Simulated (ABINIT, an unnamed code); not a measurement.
# TaC (Fm-3m): phonons by linear response, part 4 of 4

How does TaC (Fm-3m) vibrate, and is this structure a minimum?

ABINIT 10.8.3; DFT PBE, scalar-relativistic, plane waves, PseudoDojo norm-conserving pseudopotentials.

So far, highest frequency (cm⁻¹): step 7 (interpolated phonon bands) 666.

The database entry behind the starting cell differs from later determinations by our own check (0.1 to 0.3 % short, probably kX units), so it need not match the best structure at ambient conditions.

**9. A second program**

A second program on the same cell, potentials, cutoff and meshes tests the implementation of the phonon response, not its convergence.

This step: DFT PBE, scalar-relativistic, plane waves, PseudoDojo norm-conserving pseudopotentials (unnamed code).

The input, input.yaml:

```yaml
crystal:
  lattice:
    - [0.0, 2.2374885514, 2.2374885514]
    - [2.2374885514, 0.0, 2.2374885514]
    - [2.2374885514, 2.2374885514, 0.0]
  atoms:
    - { symbol: Ta, position: [0.0, 0.0, 0.0] }
    - { symbol: C, position: [0.5, 0.5, 0.5] }
kpoints:
  mp_grid: { grid: [10, 10, 10] }
hamiltonian:
  xc: pbe
  pseudopotentials: { kind: nc, accuracy: standard }
scf:
  occupations: { method: gaussian, width: 0.27211 }
output:
  eigenvalues: true
basis:
  ecutwfc: 1006.821
phonons:
  method: dfpt
  qmesh: [2, 2, 2]
  temperatures: { t_max: 1000, t_step: 50 }
  qpath:
    path:
      - [[0.0, 0.0, 0.0], [0.5, 0.0, 0.5], [0.625, 0.25, 0.625]]
      - [[0.375, 0.375, 0.75], [0.0, 0.0, 0.0], [0.5, 0.5, 0.5], [0.5, 0.25, 0.75], [0.5, 0.0, 0.5]]
    npoints: 10
  electrical_resistivity: { temperatures: [77, 300], mesh: [20, 20, 20] }
```

On the command line:

```bash
> dft run input.yaml --threads 4 --pin off --max-ram 16384MiB --backend cpu --events-out ev --progress --plain --runs-dir out
```

Numbers of over 12 decimals in the logs are rounded to 6 here.

The program printed:

```text
Warning: basis.ecutwfc = 1006.821 eV is below the records' recommended 1115.666836 eV, and the density's cutoff is lower with it unless basis.ecutrho_ratio is high enough to keep the records' density cutoff: compare with a run at a higher cutoff
Engine: dft, x86_64-unknown-linux-gnu
Pseudopotentials: kind: nc
Pseudopotential: Ta, nc, valence charge 13, recommended cutoff 789.130201 eV (normal), Ta.nc.paw (PseudoDojo's, or run here from an input of PseudoDojo's; its table is named by hamiltonian.pseudopotentials.accuracy)
Pseudopotential: C, nc, valence charge 4, recommended cutoff 1115.666836 eV (normal), C.nc.paw (PseudoDojo's, or run here from an input of PseudoDojo's; its table is named by hamiltonian.pseudopotentials.accuracy)
Functional definition: PBE
  parameter kappa = 0.804
  parameter beta = 0.066725
  exchange = pbe_x(kappa = kappa, mu = beta*pi^2/3)
  correlation = pbe_c(beta = beta)
Crystal: 2 atoms, lattice volume = 22.403 Å³
Basis set: ecut = 1006.821 eV, 1639 PW (Γ), exchange–correlation on 72×72×72 points (8 copies of the dense FFT grid, shifted against one another)
Bands: 13, of which v1, the nominal top of the filled ones, is band 9 counted from 1 (8 counted from 0)
Symmetry: 48 space group operations
k-points: 47 of 1000
Non-local potential: Ta, projectors of the file, l = 0: 2, l = 1: 2, l = 2: 2, l = 3: 2
Non-local potential: C, projectors of the file, l = 0: 2, l = 1: 2
Initial density: superposition of atomic densities (chi_scale 0.1, normalization cell, long waves kept (reshape's long-wave potential 0.00 eV rms))
Initial wavefunctions: pseudopotential atomic-orbital guess
Functional: x = pbe(κ = 0.804, μ = 0.219515), c = pbe(β = 0.066725)
SCF iter   1: F=—  HF=-1937.668204 eV  |F-HF|=—  |Δ(HF+E_count)|=         —  Δρ=1.11e-1  dr2=3.89e0  ethr=3.10e-3  ⟨swp⟩=6.0  Hψ=8557  notcnv=0
automatic band count: the SCF goes on with 17 bands, as 13 were too few: they end inside the smearing window of the response
preconditioner: auto → none  [metal: Δε(μ)=0.206 eV  Ē_g=15.100 eV  σ=0.272 eV  W_gap=0.37  n_scr=8 (ndim 8)  ℏωp=23.5 eV  f_vac=0.000  D(μ)=0.51/eV (n_scr^D=0)  sad-step TF]
SCF iter   2: F=—  HF=-1936.737829 eV  |F-HF|=—  |Δ(HF+E_count)|=   9.30e-1  Δρ=3.35e-2  dr2=2.79e-1  ethr=3.10e-3  ⟨swp⟩=2.4  Hψ=1518  notcnv=0  defer=125
SCF iter   3: F=—  HF=-1936.683823 eV  |F-HF|=—  |Δ(HF+E_count)|=   5.40e-2  Δρ=9.86e-3  dr2=8.83e-3  ethr=1.64e-3  ⟨swp⟩=1.7  Hψ=827  notcnv=0  defer=124
SCF iter   4: F=—  HF=-1936.684674 eV  |F-HF|=—  |Δ(HF+E_count)|=   8.50e-4  Δρ=1.17e-3  dr2=2.78e-4  ethr=5.19e-5  ⟨swp⟩=1.9  Hψ=905  notcnv=0  defer=124
SCF iter   5: F=—  HF=-1936.684623 eV  |F-HF|=—  |Δ(HF+E_count)|=   5.07e-5  Δρ=1.79e-4  dr2=2.85e-6  ethr=1.63e-6  ⟨swp⟩=2.3  Hψ=1064  notcnv=0  defer=124
SCF iter   6: F=—  HF=-1936.684624 eV  |F-HF|=—  |Δ(HF+E_count)|=   1.04e-6  Δρ=3.94e-5  dr2=5.65e-8  ethr=1.68e-8  ⟨swp⟩=2.6  Hψ=1123  notcnv=0  defer=124
SCF iter   7: F=—  HF=-1936.684624 eV  |F-HF|=—  |Δ(HF+E_count)|=   1.24e-7  Δρ=3.61e-6  dr2=1.22e-9  ethr=3.33e-10  ⟨swp⟩=2.4  Hψ=1132  notcnv=0  defer=125
SCF iter   8: F=—  HF=-1936.684624 eV  |F-HF|=—  |Δ(HF+E_count)|=  3.08e-10  Δρ=5.80e-7  dr2=2.35e-11  ethr=7.17e-12  ⟨swp⟩=2.4  Hψ=1046  notcnv=0  defer=125
SCF iter   9: F=-1936.684624 eV  HF=-1936.684624 eV  |F-HF|=2.27e-13  |Δ(HF+E_count)|=  2.27e-13  Δρ=5.97e-8  dr2=3.27e-13  ethr=1.00e-12  ⟨swp⟩=12.9  Hψ=4799  notcnv=0
SCF 1 converged in 9 iterations: F = -1936.684624 eV  dr2 = 3.27e-13
phonons: the bands overlap, so this run is a metal and interpolates without the dipole-dipole term. If the crystal is really an insulator or semiconductor, its LO-TO splitting is missing
NSCF: frozen V_eff on 47 k-points
NSCF: frozen V_eff on 102 k-points
DFPT response loops at q = (0, 0, 0) (fractional): preconditioner auto → Kerker (q_TF=auto, 2.606 Å⁻¹) (partly filled bands, converged f_vac=0.000); β = 1.00, the filter's whole step (`scf.mixing.beta` (0.50) is not read by the response loops under this deck's `scf.mixing.preconditioner`; to damp them name `kerker` or `kerker_dos`, under which they read `scf.mixing.beta`, and type it under 1.00, their step now; both keys bind the ground state too); Broyden in place of MSR1
NSCF: frozen V_eff on 564 k-points
DFPT response loops at q = (0, 0, -0.5) (fractional): mixed as the last ones told, above
NSCF: frozen V_eff on 342 k-points
DFPT response loops at q = (0, -0.5, -0.5) (fractional): mixed as the last ones told, above
Bands: 17, of which v1, the nominal top of the filled ones, is band 9 counted from 1 (8 counted from 0)
SCF iter   1: F=—  HF=-1937.668204 eV  |F-HF|=—  |Δ(HF+E_count)|=         —  Δρ=1.11e-1  dr2=3.89e0  ethr=3.10e-3  ⟨swp⟩=6.0  Hψ=4884  notcnv=0
SCF iter   2: F=—  HF=-1936.737829 eV  |F-HF|=—  |Δ(HF+E_count)|=   9.30e-1  Δρ=3.35e-2  dr2=2.79e-1  ethr=3.10e-3  ⟨swp⟩=2.4  Hψ=1518  notcnv=0  defer=125
SCF iter   3: F=—  HF=-1936.683823 eV  |F-HF|=—  |Δ(HF+E_count)|=   5.40e-2  Δρ=9.86e-3  dr2=8.83e-3  ethr=1.64e-3  ⟨swp⟩=1.7  Hψ=827  notcnv=0  defer=124
SCF iter   4: F=—  HF=-1936.684674 eV  |F-HF|=—  |Δ(HF+E_count)|=   8.50e-4  Δρ=1.17e-3  dr2=2.78e-4  ethr=5.19e-5  ⟨swp⟩=1.9  Hψ=905  notcnv=0  defer=124
SCF iter   5: F=—  HF=-1936.684623 eV  |F-HF|=—  |Δ(HF+E_count)|=   5.07e-5  Δρ=1.79e-4  dr2=2.85e-6  ethr=1.63e-6  ⟨swp⟩=2.3  Hψ=1064  notcnv=0  defer=124
SCF iter   6: F=—  HF=-1936.684624 eV  |F-HF|=—  |Δ(HF+E_count)|=   1.04e-6  Δρ=3.94e-5  dr2=5.65e-8  ethr=1.68e-8  ⟨swp⟩=2.6  Hψ=1123  notcnv=0  defer=124
SCF iter   7: F=—  HF=-1936.684624 eV  |F-HF|=—  |Δ(HF+E_count)|=   1.24e-7  Δρ=3.61e-6  dr2=1.22e-9  ethr=3.33e-10  ⟨swp⟩=2.4  Hψ=1132  notcnv=0  defer=125
SCF iter   8: F=—  HF=-1936.684624 eV  |F-HF|=—  |Δ(HF+E_count)|=  3.08e-10  Δρ=5.80e-7  dr2=2.35e-11  ethr=7.17e-12  ⟨swp⟩=2.4  Hψ=1046  notcnv=0  defer=125
SCF iter   9: F=-1936.684624 eV  HF=-1936.684624 eV  |F-HF|=2.27e-13  |Δ(HF+E_count)|=  2.27e-13  Δρ=5.94e-8  dr2=3.20e-13  ethr=1.00e-12  ⟨swp⟩=2.9  Hψ=1657  notcnv=0
SCF 2 converged in 9 iterations: F = -1936.684624 eV  dr2 = 3.20e-13
NSCF: frozen V_eff on 256 k-points
SCF converged after 9 iterations
Free energy (F): -1936.684624 eV
Harris-Foulkes:  -1936.684624 eV  (|F-HF|=2.27e-13)
Internal energy: -1936.667953 eV  (E = F + TS)
E sigma→0 (E₀):  -1936.676288 eV
Entropy (-TS):   -0.016671 eV (-8.336 meV/atom)
Fermi energy:    19.590200 eV
--- Per-component energies (eV) ---
  E_band       = -71.497354
  E_kinetic    = 576.997112
  E_local      = -824.061029  (includes V_loc(G=0)·N_el)
  E_nonlocal   = 120.656717
  E_hartree    = 198.657714
  E_xc         = -461.903216
  E_vxc        = -342.405593  (∫ρ·V_xc dr)
  E_ewald      = -1547.015251
  E_smearing   = -0.016671  (= −TS)
  E_closure    = 0.000000  (closes the sum)
  Σ components = -1936.684624   (vs F -1936.684624, Δ=0.00e0)
--- Band table (eV; the first three rows and the last of 47) ---
  k-point 0: bands = [... 5 lower, 18.3072, 18.3072, 18.3072, 19.0970, 19.0970, 19.0970, 20.2604, 20.2604, ... 4 higher]
  k-point 1: bands = [... 5 lower, 17.0972, 17.5325, 17.5325, 18.8359, 18.8359, 19.7338, 21.8436, 21.8436, ... 4 higher]
  k-point 2: bands = [... 5 lower, 15.3142, 16.1373, 16.1373, 19.5280, 19.5280, 20.2941, 24.1153, 24.1153, ... 4 higher]
  k-point 46: bands = [... 5 lower, 14.6268, 14.6621, 14.6931, 20.2564, 22.0622, 23.6411, 24.3296, 25.9414, ... 4 higher]
--- Phonons (Γ-DFPT): 2 representative perturbations + reference (Σ response iterations 7) ---
  ASR residual: 1.342e-4 → 0.000e0 eV/Å²; symmetrization residual: 1.061e-7 eV/Å²
  ASR residual per site (eV/Å²): 1.34e-4 8.48e-6
  Γ frequencies (cm⁻¹): 0.00 0.00 0.00 541.54 541.54 541.54
--- Phonons (arbitrary-q DFPT): 3 irreducible q on the 2×2×2 mesh ---
  q = [0.0000, 0.0000, 0.0000] (star 1, of the zone-centre solve; hermiticity 1.75e-8, symmetrization 1.08e-14): -0.00 -0.00 0.00 541.54 541.54 541.54
  q = [0.0000, 0.0000, -0.5000] (star 4, 2 solved perturbations on 282 of 1000 k-point pairs; hermiticity 2.26e-14, symmetrization 5.36e-14, the responses' own estimated error 1.9e-7 eV/Å²): 82.09 82.09 122.60 613.91 613.91 666.15
  q = [0.0000, -0.5000, -0.5000] (star 3, 4 solved perturbations in 546 linear systems a pass and spin channel, the states on 171 of 1000 k-point pairs; hermiticity 4.02e-10, symmetrization 7.33e-14, the responses' own estimated error 1.9e-7 eV/Å²): 149.14 149.14 174.04 577.45 577.45 613.06
  sum rule: each row above includes the acoustic sum rule's correction from the zone centre's row sums; it moved no ω² by more than (0.45 cm⁻¹)²
  mesh force constants: q→R imaginary residual 2.64e-17; ASR residual 1.342e-4 → 0.000e0 eV/Å²; symmetrization residual 2.132e-14 eV/Å²
  interpolated dispersion: 62 rows × 6 modes
  density of states and harmonic sums: on the 24×24×24 q-mesh, interpolated from the force constants of a 2×2×2 supercell (no non-analytic term)
  largest difference from the sums on the solved wave vectors: F 6.42e-2 eV, S 9.65e-5 and C_V 3.23e-5 eV/K
  zero-point energy: 0.134348 eV/cell   skipped modes (ω ≤ 0): 3   left out of the sums: 3.62e-5 of the cell's modes: C_V's classical limit lies that fraction below 3 k_B per atom; for a crystal, a wire or a layer, F and S can be off by more, and a phonons.interpolated_qmesh denser along its periods is the remedy for the sampling
--- Electrical resistivity: potentials and phonons of a 2×2×2 supercell ---
  scattering by harmonic phonons alone, with no dipole-dipole term; scattering by other electrons, impurities, surfaces and spin disorder is left out, and so is spin–orbit coupling
  the resistivity is that of a variational response, whose dependence on the energy is improved iteratively
  at the Fermi level of each mesh (of a tensor a third of its trace):
           mesh   spin    states/(eV spin)  plasma energy (eV)         λ      λ_tr    ħω_log (meV)
       20×20×20                     0.3153              8.1730    0.8231    1.0064          20.373
       10×10×10                     0.3173              8.0842    0.8210    1.0069          20.098
          5×5×5                     0.3369              7.5444    0.8373    1.0240          20.020
  resistivity on the deck's mesh, µΩ·cm:
     T (K)       trace/3  mesh converged            xx            yy            zz    lowest order   relaxation time
     77.00      2.1837e0              no      2.1837e0      2.1837e0      2.1837e0        2.4851e0          1.8822e0
    300.00      1.5690e1              no      1.5690e1      1.5690e1      1.5690e1        1.6071e1          1.3037e1
  mean free path at 77 K (of a tensor a third of its trace): 36.6 nm by what each carries, 32.4 by the Fermi surface alone
  Hall coefficient in a weak field at 77 K (a third of the trace): -1.101e-10 m³/C (as a tensor it moves by 6.2 % between the two finest meshes); by each state's relaxation time: -1.116e-10 m³/C; by a constant relaxation time: -1.038e-10 m³/C
  mean free path at 300 K (of a tensor a third of its trace): 4.60 nm by what each carries, 4.50 by the Fermi surface alone
  Hall coefficient in a weak field at 300 K (a third of the trace): -1.008e-10 m³/C (as a tensor it moves by 5.7 % between the two finest meshes); by each state's relaxation time: -1.039e-10 m³/C; by a constant relaxation time: -1.031e-10 m³/C
  the resistivity times a path that all electrons share, by the Fermi surface of the deck's mesh alone (a third of the trace): 7.067e-16 Ω·m²
  not converged in the mesh (the resistivity at 77 K by 3.69 %; the resistivity at 300 K by 2.87 %): between neighbouring meshes, the two finest first, λ moves by 0.25 % and 1.99 %, λ_tr by 0.05 % and 1.70 % and the resistivity by up to 3.69 % and 17.71 %; an estimate, no bound, puts it up to 5.3e-7 % above the Boltzmann equation's exact value after up to 4 iterations (at most 30 are made, fewer where the estimate is under 1.0e-6 % of each spin channel's own resistivity)
  vibrations of 8 cells: unjudged by the run; compare a larger repeat
  the changes of the potential over all sites missed a rigid shift's by 0.00 % (the site terms' by 0.00 %)
  between the force constants' wavevectors the phonons are obtained by Fourier interpolation alone: along a vector of fewer than three repeats the shortest translation of the supercell is 6.329 Å, and under 7.500 Å the phonon self-energy is left out by default: enlarge phonons.supercell (under dfpt, phonons.qmesh)
```

Elapsed: 38 s, on 4 threads of AMD EPYC 9R14 (Zen 4), shared host; peak memory 1.1 GiB; 2.4 min of CPU time.

This step gave:

```
sum-rule residual before enforcement                               : 1.34e-4 eV/Å²
highest optical zone-centre mode (no LO-TO term)                   : 541.5 cm⁻¹
lowest optical zone-centre mode                                    : 541.5 cm⁻¹
lowest mode on the q mesh (acoustic ones at the zone centre apart) : 82.09 cm⁻¹
```

**10. Side by side: ABINIT PseudoDojo and the unnamed code, PseudoDojo**

Worked out from the results:

```
root-mean-square difference             : 0.04 cm⁻¹
largest difference                      : 0.08 cm⁻¹
root-mean-square difference on the path : 0 cm⁻¹
largest difference on the path          : 0.1 cm⁻¹
```

The interpolated bands of the two lie on top of each other.

At the solved wavevectors the largest difference (acoustic modes at Γ apart) is 0.01 % of the highest mode.

**11. Outcome**

```
space group after relaxation                                       : Fm-3m
volume per atom                                                    : 11.2 Å³
highest optical zone-centre mode (no LO-TO term)                   : 541.6 cm⁻¹
q mesh                                                             : 2×2×2
lowest mode on the q mesh (acoustic ones at the zone centre apart) : 82.0 cm⁻¹
imaginary modes on the q mesh                                      : none
largest difference from the unnamed code, PseudoDojo                         : 0.08 cm⁻¹
```

In words: TaC (Fm-3m) is dynamically stable on the 2×2×2 mesh; its spectrum reaches 666 cm⁻¹. At the PBE level the optical modes of TaC (Fm-3m) at the zone centre lie at 542 cm⁻¹. ABINIT PseudoDojo and the unnamed code, PseudoDojo agree to 0.08 cm⁻¹ (0.01 % of the highest mode compared) on all solved modes but the acoustic ones at Γ, without the LO-TO term. These are harmonic frequencies at zero temperature: anharmonic shifts and linewidths and thermal expansion are left out. Spin-orbit coupling is left out, which can matter for the heavy elements here. In a metal the frequencies hang on the k mesh and the smearing, most of all near Kohn anomalies. The runs are without spin polarisation, although the cell has an odd electron count or an open d or f shell, so a magnetic state was not tested. The unnamed code warns that the cutoff lies 10 % under the one recommended for these files; agreement at one cutoff is not convergence. Electron-phonon sums were run after this but are left out, since no second program bore their λ out within 30 %; a λ that a log prints is not taken as a result. The q mesh stands for a supercell only 6.3 Å across, so branches between the solved wavevectors are rough.

[Host names and launcher messages were left out of these logs when they were recorded.]

[Logs are printed without paths, hosts, clocks, repeated set-up lines and the standing remarks that a program may print on its own settings, such as how far it seeks lower states.]

[Hosts, paths, dates, database ids (printed as entryN), source tags and the programs' standing remarks are cut or masked in the printed files.]
